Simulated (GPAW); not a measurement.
# A GW run on MgO (Fm-3m) in GPAW, with inputs changed

A base run on MgO (Fm-3m), then changed inputs.

Program: GPAW 26.7.0. Level of theory: PBE and many-body steps on it, plane waves. Results are calculated unless marked as measured.

## Step 1: The starting structure

It takes space group Fm-3m (No. 225, cubic). The conventional cell has a = 4.194 Å, b = 4.194 Å, c = 4.194 Å, α = 90.00°, β = 90.00°, γ = 90.00°. Nearest to Mg lie 6 O at 2.10 Å. O has 6 Mg at 2.10 Å nearest. Farther neighbours and most contacts between anions are not listed.

As a file:

```xyz
2
Lattice="0.0000 2.0970 2.0970 2.0970 0.0000 2.0970 2.0970 2.0970 0.0000" Properties=species:S:1:pos:R:3 pbc="T T T"
Mg    0.0000    0.0000    0.0000
O     2.0970    2.0970    2.0970
```

The cell and positions are those that the Materials Project relaxed with its own functionals (PBE, PBE+U or r2SCAN), kept fixed.

## Step 2: Base

This step: GPAW 26.7.0; G0W0 on PBE, plane waves, PAW.

G0W0 replaces the xc potential by the self-energy, built once from these orbitals. Only a window of levels is corrected, while the sums run over the empty bands that the input names.

run.py

```python
import json
import numpy as np
from gpaw.mpi import world
from gpaw.response.g0w0 import G0W0

gw = G0W0('full.gpw',
    filename='gw',
    kpts=[0],
    bands=(6, 10),
    ecut=105,
    nbands=45,
    integrate_gamma='WS',
    ppa=True)
gw.calculate()
res = {mode: {k: v for k, v in r.items() if k != 'sigma_eskwn'}
       for mode, r in gw.all_results.items()}

if world.rank == 0:
    with open('result.json', 'w') as f:
        json.dump(res, f, default=lambda x: x.tolist())
```

Command:

```
$ mpirun -n 8 gpaw python run.py
```

Numbers of over 12 decimals in the logs are rounded to 6 here.

Output:

```text
Using integrator: PointIntegrator
FrequencyGridDescriptor(from 0.000+0.000j to 0.000+27.211j eV, 2 points)
Nonperiodic BCs:  [False False False]
Using integrator: PointIntegrator
FrequencyGridDescriptor(from 0.000+0.000j to 0.000+27.211j eV, 2 points)
Nonperiodic BCs:  [False False False]
  ___  _ _ _
 |   || | | |
 | | || | | |
 |__ ||_____|
 |___|

BZ k-points: Symmetries present (total): 48

  [... matrices ...]
512 k-points: 8 x 8 x 8 Monkhorst-Pack grid + [1/16,1/16,1/16]
29 k-points in the irreducible part of the Brillouin zone
       k-points in crystal coordinates                weights
   0:     0.00000000    0.00000000    0.00000000          1/512
   1:     0.12500000    0.12500000    0.00000000          6/512
   2:     0.12500000    0.12500000    0.12500000          8/512
   3:     0.25000000    0.12500000    0.12500000         12/512
   4:     0.25000000    0.25000000    0.00000000          6/512
   5:     0.25000000    0.25000000    0.12500000         24/512
   6:     0.25000000    0.25000000    0.25000000          8/512
   7:     0.37500000    0.25000000   -0.37500000         24/512
   8:     0.37500000    0.25000000    0.12500000         24/512
   9:     0.37500000    0.25000000    0.25000000         24/512
          ...
  28:     0.50000000    0.50000000    0.50000000          4/512

Distributing spins, k-points and bands (1 x 1 x 4) over 8 processes
Number of blocks: 1

Quasi particle states:
k-points (IBZ indices): [0]
Band range: (6, 10)
  [... matrices ...]
Computational parameters:
Plane wave cut-off: 105 eV
Number of bands: 45
Coulomb cutoff: None
Broadening: 0.1 eV

fxc modes: GW
Kernel: RPA
Using Godby-Needs plasmon-pole approximation:
  Fitting energy: i*E0, E0 = 1.000 Hartree
Summing all q:

Calculating screened Coulomb potential
No Coulomb truncation
FrequencyGridDescriptor(from 0.000+0.000j to 0.000+27.211j eV, 2 points)
Removing empty qpoint cache files...

Calculating chi0 body with:
    Ground state adapter containing:
    Number of spins: 1
    Number of kpoints: 512
    Number of irreducible kpoints: 29
    Number of completely occupied states: 8
    Number of partially occupied states: 8
    Occupied states memory: 0.7119140625 M / cpu

    Linear response parametrization:
    q_c: [0.0, 0.0, 0.0]
    Number of frequency points: 2
    Planewave cutoff: 105.0
    Number of bands: 45
    Number of planewaves: 59
    Broadening (eta): 1e-06
    comm.size: 8
    kncomm.size: 8
    blockcomm.size: 1

    Memory estimate of potentially large arrays:
        chi0_wGG: 0.106232 M / cpu
Integrating chi0 body.

Symmetries of q_c:
    Direct symmetries (Uq -> q): 48
    Indirect symmetries (TUq -> q): 0
In total 48 allowed symmetries.

  [... matrices ...]
29 groups of equivalent kpoints. 94.3359375% reduction.

Integral kind: response function
Integrating chi0 head and wings.

Symmetries of q_c:
    Direct symmetries (Uq -> q): 48
    Indirect symmetries (TUq -> q): 0
In total 48 allowed symmetries.

  [... matrices ...]
29 groups of equivalent kpoints. 94.3359375% reduction.

Integral kind: response function wings

Calculating chi0 body with:
    Ground state adapter containing:
    Number of spins: 1
    Number of kpoints: 512
    Number of irreducible kpoints: 29
    Number of completely occupied states: 8
    Number of partially occupied states: 8
    Occupied states memory: 0.7119140625 M / cpu

[... the further q-points ...]

Results:
f:      Occupation numbers
eps:     KS-eigenvalues [eV]
vxc:     KS vxc [eV]
exx:     Exact exchange [eV]
sigma:   Self-energies [eV]
dsigma:  Self-energy derivatives
Z:       Renormalization factors
qp:      QP-energies [eV]

k-point 0 (0): (0.000, 0.000, 0.000)                GW
band       f     eps     vxc     exx   sigma  dsigma       Z      qp
                                                                   GW
   6   1.000   5.013 -20.987 -26.443   4.109  -0.242   0.805   3.928
   7   1.000   5.013 -20.987 -26.443   4.109  -0.242   0.805   3.928
   8   0.000   9.899 -14.832 -10.125  -3.320  -0.169   0.856  11.086
   9   0.000  20.915  -9.613  -3.707  -4.404  -0.165   0.858  22.204
```

It took 75 s on 8 MPI ranks of Intel Xeon Platinum 8259CL at 2.50GHz (Skylake/Cascade Lake), shared host; peak memory 2.4 GiB.

Numbers from this step:

| Item | Value |
| --- | --- |
| G0W0 gap on the points computed | 7.158 eV |
| least direct G0W0 gap on the computed points | 7.158 eV |
| Z at the valence top | 0.8054 |
| Z at the conduction bottom | 0.8558 |
| starting gap on the mesh | 4.886 eV |
| k of the valence top | 0, 0, 0 |
| k of the conduction bottom | 0, 0, 0 |

The gap on the mesh goes from 4.89 eV to 7.16 eV, a correction of +2.27 eV.

## Step 3: Point outside the list

run.py, as its differences from that of step 2:

```diff
@@ -7,6 +7,6 @@
     filename='gw',
-    kpts=[0],
+    kpts=[34],
     bands=(6, 10),
-    ecut=105,
-    nbands=45,
+    ecut=140,
+    nbands=69,
     integrate_gamma='WS',
```

Command:

```
$ mpirun -n 8 gpaw python run.py
```

Output:

```text
Using integrator: PointIntegrator
FrequencyGridDescriptor(from 0.000+0.000j to 0.000+27.211j eV, 2 points)
Nonperiodic BCs:  [False False False]
Using integrator: PointIntegrator
FrequencyGridDescriptor(from 0.000+0.000j to 0.000+27.211j eV, 2 points)
Nonperiodic BCs:  [False False False]
  ___  _ _ _
 |   || | | |
 | | || | | |
 |__ ||_____|
 |___|

--- the script ended with ---
IndexError: index 34 is out of bounds for axis 0 with size 29
```

Wall time 15 s (8 MPI ranks); peak memory 1.1 GiB.

The run stopped with an error after 15 s.

The program's words: IndexError: index 34 is out of bounds for axis 0 with size 29

The fault put into this input: point outside the list.

## Step 4: Side by side

Times are wall times on 8 MPI ranks of Intel Xeon Platinum 8259CL at 2.50GHz (Skylake/Cascade Lake), shared host, good to a factor of about two.

| run | mesh | bands | screening cutoff (eV) | DFT gap (eV) | gap on the mesh (eV) | direct (eV) | time |
| --- | --- | --- | --- | --- | --- | --- | --- |
| base | 8×8×8 | 45 | 105 | 4.886 | 7.158 | 7.158 | 75 s |

## Step 5: Summary of results

* base: 7.158 eV
* known limits: not at the basis limit

In words: Bands and cutoff are finite, so the gap is not at the basis limit. The miss can reach some tenths of an eV and take either sign; the mesh is an error of its own. These stock PAW sets were not made for GW. In the G0W0 run levels were corrected at 1 k point alone, so a gap called «on the mesh» is the least over those, and an edge elsewhere would be missed.

[Paths, hosts, dates, memory and timing lines, banners, echoed tables and standing remarks are left out of the program output.]

[Logs are printed without paths, hosts, clocks, repeated set-up lines and the standing remarks that a program may print on its own settings, such as how far it seeks lower states.]

[Runs of the session that timed out or met a known fault of the program may be left out.]

[Hosts, paths, dates, database ids (printed as entryN), source tags and the programs' standing remarks are cut or masked in the printed files.]
